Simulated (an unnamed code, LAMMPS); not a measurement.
# How settings change the result for glassy 75Sc2O3-25SiO2 (mol %) (72 atoms)

One fixed geometry of glassy 75Sc2O3-25SiO2 (mol %) (72 atoms) is solved on a ladder of settings. A setting counts as converged where the r.m.s. difference of forces stays under 1 % of the r.m.s. force.

Program: the unnamed code. Level of theory: Kohn-Sham DFT, PBE, PAW (set soft_2), plane waves. Results are calculated unless marked as measured.

### 1. The structure

The cell holds 72 atoms: 24 Sc, 4 Si and 44 O. Cell: a = 9.748 Å, b = 9.748 Å, c = 9.748 Å, α = 90.0°, β = 90.0°, γ = 90.0°. 72 atoms (24 Sc, 4 Si, 44 O) placed at random at 3.36 g/cm³, melted at 4000 K for 10 ps at fixed volume with the Morse and Coulomb pair potential with partial charges (Pedone, Malavasi, Menziani, Cormack and Segre, J. Phys. Chem. B 110, 11780 (2006)). Quenched from 4000 K to 300 K at 20 K/ps and fixed volume, held 10 ps at zero pressure.

What the set-up can't give: The quench rate of 20 K/ps is many orders above laboratory rates, so the cell is likely richer in defects and strain than a real sample. The starting topology of bonds comes from the classical model, and needn't be the one that DFT or experiment would give. Only the Γ point is sampled in the main run, in a cell whose shortest periodic width is 10 Å.

### 2. Making the structure

A classical potential makes the cell.

This step: classical MD, Morse and Coulomb pair potential with partial charges (Pedone, Malavasi, Menziani, Cormack and Segre, J. Phys. Chem. B 110, 11780 (2006)) (LAMMPS 22 Jul 2025 - Update 4).

in.lmp reads:

```
# melt-quench of Sc24Si4O44
units metal
atom_style charge
boundary p p p
region box block 0 9.7842 0 9.7842 0 9.7842
create_box 3 box
mass 1 44.9559   # Sc
mass 2 28.0850   # Si
mass 3 15.9990   # O
create_atoms 1 random 24 69901 NULL overlap 1.5 maxtry 2000
create_atoms 2 random 4 69908 NULL overlap 1.5 maxtry 2000
create_atoms 3 random 44 69915 NULL overlap 1.5 maxtry 2000
pair_style hybrid/overlay pedone 5.5 coul/long 8.0
pair_coeff * * coul/long
pair_coeff 1 3 pedone 0.000333 3.144445 3.200000 2.6   # Sc-O
pair_coeff 2 3 pedone 0.340554 2.006700 2.100000 1   # Si-O
pair_coeff 3 3 pedone 0.042395 1.379316 3.618701 22   # O-O
set type 1 charge 1.8
set type 2 charge 2.4
set type 3 charge -1.2
kspace_style pppm 1.0e-4
neigh_modify delay 0 every 1 check yes
thermo_style custom step time temp pe press density
thermo_modify norm yes
timestep 0.002
thermo 100
min_style cg
minimize 1e-4 1e-4 200 2000
reset_timestep 0
velocity all create 4000 69902 mom yes dist gaussian
fix lim all nve/limit 0.05
fix lan all langevin 4000 4000 0.2 69903 zero yes
thermo 500
run 1000 post no
# [... 7 lines left out ...]
fix md all nvt temp 4000 300 0.2
run 92500 post no
unfix md
thermo 1666
fix md all npt temp 300 300 0.2 iso 0 0 2
run 5000 post no
unfix md
write_dump all custom glass.dump id type xs ys zs modify sort id
```

Run with:

```console
lmp -in in.lmp -log none -nocite
```

Numbers of over 12 decimals in the logs are rounded to 6 here.

The log of the run:

```text
LAMMPS (22 Jul 2025 - Update 4)
Created orthogonal box = (0 0 0) to (9.7842 9.7842 9.7842)
Created 24 atoms
Created 4 atoms
Created 44 atoms
PPPM initialization ...
  G vector (1/distance) = 0.37545717
  grid = 10 10 10
  estimated relative force accuracy = 7.6088759e-05
   Step          Time           Temp          PotEng         Press         Density
         0   0              0              0.25694737     1231813.3      3.3599805
        81   0.162          0             -12.220375      42126.873      3.3599805
81 steps with 72 atoms
Minimization stats:
  Stopping criterion = energy tolerance
[... 17 lines left out ...]
[... 1 line left out ...]
5000 steps with 72 atoms
   Step          Time           Temp          PotEng         Press         Density
[... 12 lines left out ...]
92500 steps with 72 atoms
   Step          Time           Temp          PotEng         Press         Density
[... 1 line left out ...]
     99960   199.92         315.91811     -12.342385      5477.1309      3.3784812
    101626   203.252        270.25386     -12.344858      13834.524      3.4025257
    103292   206.584        289.81749     -12.344646      1945.5472      3.3555905
    103500   207            348.97314     -12.340886      11612.91       3.397464
5000 steps with 72 atoms
```

### 3. Plane-wave single point

The first run fixes the reference, at a cutoff of 420 eV.

input.yaml reads:

```yaml
crystal:
  lattice:
    - [9.74808, 0.0, 0.0]
    - [0.0, 9.74808, 0.0]
    - [0.0, 0.0, 9.74808]
  atoms:
    - { symbol: Sc, position: [0.66878, 0.38071, 0.20351] }
    - { symbol: Sc, position: [0.45256, 0.98312, 0.96229] }
    - { symbol: Sc, position: [0.65712, 0.25767, 0.90897] }
    - { symbol: Sc, position: [0.49325, 0.24755, 0.45711] }
    - { symbol: Sc, position: [0.0397, 0.31456, 0.18139] }
    - { symbol: Sc, position: [0.3072, 0.39302, 0.89873] }
    - { symbol: Sc, position: [0.18589, 0.77987, 0.4447] }
    - { symbol: Sc, position: [0.79714, 0.31703, 0.57862] }
    - { symbol: Sc, position: [0.17715, 0.39765, 0.51534] }
    - { symbol: Sc, position: [0.78183, 0.68849, 0.63337] }
    - { symbol: Sc, position: [0.24952, 0.03601, 0.63246] }
    - { symbol: Sc, position: [0.45162, 0.89775, 0.34148] }
    - { symbol: Sc, position: [0.49751, 0.59618, 0.61895] }
    - { symbol: Sc, position: [0.98247, 0.56309, 0.34854] }
    - { symbol: Sc, position: [0.86262, 0.54398, 0.96392] }
    - { symbol: Sc, position: [0.03998, 0.95185, 0.20477] }
    - { symbol: Sc, position: [0.60609, 0.97576, 0.67748] }
    - { symbol: Sc, position: [0.37202, 0.5216, 0.26834] }
    - { symbol: Sc, position: [0.54722, 0.64467, 0.92713] }
    - { symbol: Sc, position: [0.72066, 0.04146, 0.25848] }
    - { symbol: Sc, position: [0.23724, 0.70448, 0.07329] }
    - { symbol: Sc, position: [0.31728, 0.19708, 0.13198] }
    - { symbol: Sc, position: [0.10758, 0.59391, 0.75644] }
    - { symbol: Sc, position: [0.01993, 0.24029, 0.79935] }
    - { symbol: Si, position: [0.9155, 0.00586, 0.53612] }
    - { symbol: Si, position: [0.09286, 0.9049, 0.86064] }
    - { symbol: Si, position: [0.66154, 0.68489, 0.34263] }
    - { symbol: Si, position: [0.79087, 0.89256, 0.96158] }
    - { symbol: O, position: [0.15946, 0.44283, 0.29658] }
    - { symbol: O, position: [0.92274, 0.89646, 0.85764] }
    - { symbol: O, position: [0.7549, 0.73786, 0.98914] }
    - { symbol: O, position: [0.12862, 0.05453, 0.80952] }
    - { symbol: O, position: [0.85769, 0.33541, 0.88478] }
    - { symbol: O, position: [0.70161, 0.19168, 0.11834] }
    - { symbol: O, position: [0.12703, 0.88337, 0.01855] }
    - { symbol: O, position: [0.12521, 0.13509, 0.22941] }
    - { symbol: O, position: [0.88097, 0.45294, 0.19065] }
    - { symbol: O, position: [0.32478, 0.7288, 0.27633] }
    - { symbol: O, position: [0.40911, 0.79111, 0.9994] }
    - { symbol: O, position: [0.43885, 0.22039, 0.96109] }
    - { symbol: O, position: [0.37737, 0.49149, 0.4902] }
    - { symbol: O, position: [0.68706, 0.49487, 0.61519] }
    - { symbol: O, position: [0.90259, 0.60078, 0.76422] }
    - { symbol: O, position: [0.68566, 0.30333, 0.3968] }
    - { symbol: O, position: [0.9261, 0.15328, 0.62555] }
    - { symbol: O, position: [0.41725, 0.00342, 0.75077] }
    - { symbol: O, position: [0.88662, 0.02458, 0.37742] }
    - { symbol: O, position: [0.06746, 0.93986, 0.53183] }
    - { symbol: O, position: [0.05126, 0.76396, 0.29066] }
    - { symbol: O, position: [0.15514, 0.38948, 0.73681] }
    - { symbol: O, position: [0.64444, 0.46655, 0.99688] }
    - { symbol: O, position: [0.16908, 0.79093, 0.76921] }
    - { symbol: O, position: [0.58556, 0.56081, 0.26421] }
    - { symbol: O, position: [0.56348, 0.72526, 0.47362] }
    - { symbol: O, position: [0.8014, 0.90921, 0.60103] }
    - { symbol: O, position: [0.41134, 0.02066, 0.1764] }
    - { symbol: O, position: [0.97117, 0.38625, 0.47841] }
    - { symbol: O, position: [0.59887, 0.75395, 0.74163] }
    - { symbol: O, position: [0.15016, 0.27669, 0.00233] }
    - { symbol: O, position: [0.32974, 0.90299, 0.49878] }
    - { symbol: O, position: [0.07864, 0.59448, 0.97625] }
    - { symbol: O, position: [0.43196, 0.31138, 0.25626] }
    - { symbol: O, position: [0.57416, 0.04965, 0.43551] }
    - { symbol: O, position: [0.11512, 0.61131, 0.5442] }
    - { symbol: O, position: [0.29088, 0.21413, 0.53363] }
    - { symbol: O, position: [0.63858, 0.21078, 0.69063] }
    - { symbol: O, position: [0.64294, 0.82545, 0.25727] }
    - { symbol: O, position: [0.86361, 0.9658, 0.10053] }
    - { symbol: O, position: [0.80483, 0.6639, 0.40856] }
    - { symbol: O, position: [0.33012, 0.51994, 0.06205] }
    - { symbol: O, position: [0.41273, 0.54871, 0.79648] }
    - { symbol: O, position: [0.66592, 0.98704, 0.90807] }
kpoints:
  mp_grid: { grid: [1, 1, 1] }
hamiltonian:
  xc: pbe
scf:
  occupations: { method: gaussian, width: 0.05 }
output:
  forces: true
  stress: true
  populations: true
  dos:
    method: { smearing: { sigma: 0.15 } }
    de: 0.1
    projected: { site_lists: { O: [O], Sc: [Sc], Si: [Si] } }
  eigenvalues: true
  write_density: true
  write_potential: true
  volumetric_format: npy
```

Run with:

```console
dft run input.yaml --threads 4 --pin off --max-ram 8192MiB --backend cpu --events-out ev --progress --plain --runs-dir out
```

The log of the run:

```text
Engine: dft, aarch64-unknown-linux-gnu
Pseudopotentials: kind: paw
Pseudopotential: Sc, paw, valence charge 11, recommended cutoff 420 eV (normal), Sc.paw
Pseudopotential: Si, paw, valence charge 4, recommended cutoff 420 eV (normal), Si.paw
Pseudopotential: O, paw, valence charge 6, recommended cutoff 420 eV (normal), O.paw
Functional definition: PBE
  parameter kappa = 0.804
  parameter beta = 0.066725
  exchange = pbe_x(kappa = kappa, mu = beta*pi^2/3)
  correlation = pbe_c(beta = beta)
Crystal: 72 atoms, lattice volume = 926.312 Å³
Basis set: ecut = 420 eV, 18037 PW (Γ), exchange–correlation on 144×144×144 points (8 copies of the dense FFT grid, shifted against one another)
Bands: 344, of which v1, the nominal top of the filled ones, is band 272 counted from 1 (271 counted from 0)
Symmetry: 1 space group operations
Space group: P1 (ITA 1), of the structure as read, at distance tolerance 9.7e-5 Å
k-points: 1
Non-local potential: Sc, projectors of the file, l = 0: 3, l = 1: 2, l = 2: 3, l = 3: 1
Non-local potential: Si, projectors of the file, l = 0: 2, l = 1: 2, l = 2: 2
Non-local potential: O, projectors of the file, l = 0: 2, l = 1: 2, l = 2: 1
PAW form: soft (Blöchl's): semilocal exchange-correlation on the pseudo side does not see the compensation charge
PAW one-centre angular grid: Sc, 590 points (default); XC on 64 Gauss nodes
PAW one-centre angular grid: Si, 110 points (default); XC on 64 Gauss nodes
PAW one-centre angular grid: O, 110 points (default); XC on 64 Gauss nodes
Initial density: superposition of atomic densities (neutral atoms: chi_scale 0, normalization atom), corrected by the library's trained network
Initial wavefunctions: pseudopotential atomic-orbital guess
Functional: x = pbe(κ = 0.804, μ = 0.219515), c = pbe(β = 0.066725)
SCF iter   1: F=—  HF=-78892.380573 eV  |F-HF|=—  |Δ(HF+E_count)|=         —  Δρ=3.02e-3  dr2=8.34e-2  ethr=1.77e-3  ⟨swp⟩=5.0  Hψ=1278  notcnv=0  defer=18
preconditioner: auto → Resta (q_TF=auto, 2.497 Å⁻¹)  ε∞=3.7  [insulator: Δε(μ)=3.238 eV  Ē_g=16.595 eV  σ=0.050 eV  W_gap=1.00  n_scr=250 (ndim 8)  ℏωp=27.2 eV  f_vac=0.056  D(μ)=0.00/eV (n_scr^D=0)  ε∞_Penn≈3.7]
SCF iter   2: F=—  HF=-78892.374483 eV  |F-HF|=—  |Δ(HF+E_count)|=   6.09e-3  Δρ=1.55e-3  dr2=1.46e-2  ethr=1.53e-5  ⟨swp⟩=2.0  Hψ=537  notcnv=0  defer=19
SCF iter   3: F=—  HF=-78892.376989 eV  |F-HF|=—  |Δ(HF+E_count)|=   2.51e-3  Δρ=7.44e-4  dr2=4.51e-3  ethr=2.69e-6  ⟨swp⟩=2.0  Hψ=429  notcnv=0  defer=19
SCF iter   4: F=—  HF=-78892.378506 eV  |F-HF|=—  |Δ(HF+E_count)|=   1.52e-3  Δρ=2.12e-4  dr2=4.34e-4  ethr=8.28e-7  ⟨swp⟩=2.0  Hψ=417  notcnv=0  defer=19
SCF iter   5: F=—  HF=-78892.378689 eV  |F-HF|=—  |Δ(HF+E_count)|=   1.83e-4  Δρ=1.02e-4  dr2=9.61e-5  ethr=7.98e-8  ⟨swp⟩=2.0  Hψ=418  notcnv=0  defer=19
SCF iter   6: F=—  HF=-78892.380475 eV  |F-HF|=—  |Δ(HF+E_count)|=   1.79e-3  Δρ=5.57e-5  dr2=2.79e-5  ethr=1.77e-8  ⟨swp⟩=2.0  Hψ=520  notcnv=0  defer=57
SCF iter   7: F=—  HF=-78892.380484 eV  |F-HF|=—  |Δ(HF+E_count)|=   9.81e-6  Δρ=2.05e-5  dr2=3.76e-6  ethr=5.12e-9  ⟨swp⟩=2.0  Hψ=435  notcnv=0  defer=57
SCF iter   8: F=—  HF=-78892.380486 eV  |F-HF|=—  |Δ(HF+E_count)|=   1.36e-6  Δρ=8.53e-6  dr2=6.58e-7  ethr=6.90e-10  ⟨swp⟩=2.0  Hψ=452  notcnv=0  defer=57
SCF iter   9: F=—  HF=-78892.380486 eV  |F-HF|=—  |Δ(HF+E_count)|=   6.31e-7  Δρ=3.63e-6  dr2=1.26e-7  ethr=1.21e-10  ⟨swp⟩=2.0  Hψ=443  notcnv=0  defer=57
SCF iter  10: F=-78892.380486 eV  HF=-78892.380486 eV  |F-HF|=1.46e-11  |Δ(HF+E_count)|=   7.91e-8  Δρ=1.63e-6  dr2=2.53e-8  ethr=1.84e-11  ⟨swp⟩=15.0  Hψ=2330  notcnv=0
SCF 1 converged in 10 iterations: F = -78892.380486 eV  dr2 = 2.53e-8
  greatest PAW one-centre occupation: 0.998 electrons in one spin orbital (limit 2), on the Sc atom at site 10 (counted from 0), in its partial waves of l = 0
SCF converged after 10 iterations
Free energy (F): -78892.380486 eV
Harris-Foulkes:  -78892.380486 eV  (|F-HF|=1.46e-11)
Internal energy: -78892.380486 eV  (E = F + TS)
E sigma→0 (E₀):  -78892.380486 eV
Fermi energy:    8.578723 eV
--- Per-component energies (eV) ---
  E_band       = -4381.871554
  E_kinetic    = 14235.973148
  E_local      = -37639.888465  (includes V_loc(G=0)·N_el)
  E_nonlocal   = 4095.806760
  E_hartree    = 13376.422928
  E_xc         = -6029.214218
  E_vxc        = -7505.062909  (∫ρ·V_xc dr)
  E_paw        = -31912.500947  (= ΣΔE_a)
  E_vpaw       = -4321.650560  (= ΣTr[D̂ρ^β])
  E_aug_tail   = 0.109228  (compensation charges beyond the density's cutoff)
  E_ewald      = -35019.088920
  E_smearing   = -0.000000  (= −TS)
  E_closure    = 0.000000  (closes the sum)
  Σ components = -78892.380486   (vs F -78892.380486, Δ=0.00e0)
--- Forces (eV/Å), atoms counted from 1 ---
  atom   1  Sc     0.57274416    -0.65321888     0.37544760
  atom   2  Sc     0.26285012    -0.10735818    -0.47834321
  atom   3  Sc     0.20449971     0.25289654    -0.12147663
  atom   4  Sc    -0.12902004    -0.23083569     0.06044647
  atom   5  Sc     0.50393074    -0.12178439    -0.48887627
  atom   6  Sc     0.30408156    -0.14503945     0.52422776
  atom   7  Sc    -1.10113643    -1.02725987     0.73869693
  atom   8  Sc    -1.83696087     1.28891442    -1.24703959
  atom   9  Sc     0.93386182    -0.60747397    -0.33144408
  atom  10  Sc    -0.81146414    -0.05054851    -0.43319546
  atom  11  Sc     0.54458073    -0.00650944    -0.87075437
  atom  12  Sc     1.21740612    -0.48054814    -0.45604241
  atom  13  Sc     0.60861023    -1.00197972    -0.70416590
  atom  14  Sc    -0.72824453     0.05428636     0.48796726
[...]
atom  71  O     -0.72063607    -0.80735390     0.91966090
  atom  72  O     -1.52930438     0.90932648    -0.68233646
  max |Σ_I F_I| component: 2.63e-5 eV/Å
--- Stress (GPa, compression-positive) ---
        0.643324      -0.843595      -0.107392
       -0.843595      -0.696079      -0.215878
       -0.107392      -0.215878      -0.597646
  P = ⅓ Tr σ = -0.2168 GPa (-2.168 kbar)
--- Band table (eV) ---
  k-point 0: bands = ["-41.4574", "-41.3280", "-41.3209", "-41.2399", [... 328 levels ...], "12.4070", "12.4321", "12.4702", "12.4801", "12.5055", "12.5371", "12.5676", "12.6097", "12.6172", "12.6547", "12.6748", "12.6807"]
--- Löwdin populations: 72 sites ---
  site symbol       q [e]
     0     Sc      9.8176
     1     Sc      9.7649
     2     Sc      9.7340
[...]
71      O      6.7764
  spilling = 0.004627 (of n_electrons = 544.000000)
```

It took 15 s on 4 threads of Arm Neoverse V1, shared host; peak memory 1.2 GiB; 58 s of CPU time.

The column dr2 measures how far the density is from self-consistency, as an energy; F and HF (Harris–Foulkes) agree once it is small.

Read from the output:

```
free energy                                      : -78892.3805 eV
free energy per atom                             : -1095.7275 eV/atom
SCF cycles                                       : 10
pressure                                         : -0.2168 GPa
r.m.s. force component                           : 0.8315 eV/Å
longest force                                    : 3.44 eV/Å
Fermi energy                                     : 8.579 eV
gap (highest filled to lowest empty level) : 3.211 eV
spilling of the projection                       : 0.004627
```

The r.m.s. force component of 0.83 eV/Å and the pressure of -0.22 GPa set the scale for the differences below.

### 4. K-mesh 2×2×2

A denser mesh tests the sampling of the Brillouin zone.

input.yaml, the sections that differ from step 3:

```yaml
kpoints:
  mp_grid: { grid: [2, 2, 2] }
output:
  forces: true
  stress: true
  populations: true
  dos:
    method: { smearing: { sigma: 0.08 } }
    de: 0.1
    projected: { site_lists: { O: [O], Sc: [Sc], Si: [Si] } }
  eigenvalues: true
# crystal, hamiltonian, scf: as in step 3
```

The log of the run:

```text
[...]
Crystal: 72 atoms, lattice volume = 926.312 Å³
Basis set: ecut = 420 eV, 18037 PW (Γ), exchange–correlation on 144×144×144 points (8 copies of the dense FFT grid, shifted against one another)
Bands: 344, of which v1, the nominal top of the filled ones, is band 272 counted from 1 (271 counted from 0)
Symmetry: 1 space group operations
[...]
k-points: 8
[...]
SCF iter   1: F=—  HF=-78892.543262 eV  |F-HF|=—  |Δ(HF+E_count)|=         —  Δρ=2.94e-3  dr2=8.16e-2  ethr=1.77e-3  ⟨swp⟩=5.0  Hψ=10313  notcnv=0  defer=133
[...]
SCF iter   9: F=—  HF=-78892.542773 eV  |F-HF|=—  |Δ(HF+E_count)|=   5.26e-7  Δρ=3.32e-6  dr2=1.08e-7  ethr=1.16e-10  ⟨swp⟩=2.0  Hψ=3579  notcnv=0  defer=415
SCF iter  10: F=-78892.542774 eV  HF=-78892.542774 eV  |F-HF|=1.95e-9  |Δ(HF+E_count)|=   7.63e-8  Δρ=1.64e-6  dr2=2.50e-8  ethr=1.84e-11  ⟨swp⟩=12.5  Hψ=11283  notcnv=0
SCF 1 converged in 10 iterations: F = -78892.542774 eV  dr2 = 2.50e-8
[...]
SCF converged after 10 iterations
Free energy (F): -78892.542774 eV
[...]
Internal energy: -78892.542774 eV  (E = F + TS)
E sigma→0 (E₀):  -78892.542774 eV
Fermi energy:    8.617812 eV
[...]
Σ components = -78892.542774   (vs F -78892.542774, Δ=0.00e0)
--- Forces (eV/Å), atoms counted from 1 ---
  atom   1  Sc     0.56654256    -0.68159303     0.33801190
  atom   2  Sc     0.23072571    -0.08675442    -0.46439779
  atom   3  Sc     0.18741595     0.25031787    -0.10649211
  atom   4  Sc    -0.12250280    -0.22556088     0.06138384
[...]
atom  72  O     -1.49810303     0.90601885    -0.68968253
  max |Σ_I F_I| component: 9.89e-6 eV/Å
--- Stress (GPa, compression-positive) ---
        0.628218      -0.850577      -0.100886
       -0.850577      -0.700281      -0.230289
       -0.100886      -0.230288      -0.574454
  P = ⅓ Tr σ = -0.2155 GPa (-2.155 kbar)
--- Band table (eV; the first three rows and the last of 8) ---
[...]
--- Löwdin populations: 72 sites ---
  site symbol       q [e]
     0     Sc      9.8145
     1     Sc      9.7649
     2     Sc      9.7361
[...]
71      O      6.7777
  spilling = 0.004645 (of n_electrons = 544.000000)
```

Run time: 2.3 min. Hardware: 4 threads; peak memory 6.1 GiB.

Forces differ from the reference by 17 meV/Å r.m.s., 2.0 % of their size, over a tolerance of 1 %; the energy by -2.3 meV/atom and the gap by -0.076 eV. It took 2.3 min and 10 cycles; the reference's time can't be set against it, since the two runs asked for unlike analyses. This is the tighter run, so the reference isn't converged in this setting (nor is this run shown to be).

(Continued in part 2 of 4.)

[Logs are printed without paths, hosts, clocks, repeated set-up lines and the standing remarks that a program may print on its own settings, such as how far it seeks lower states.]

[Hosts, paths, dates, database ids (printed as entryN), source tags and the programs' standing remarks are cut or masked in the printed files.]
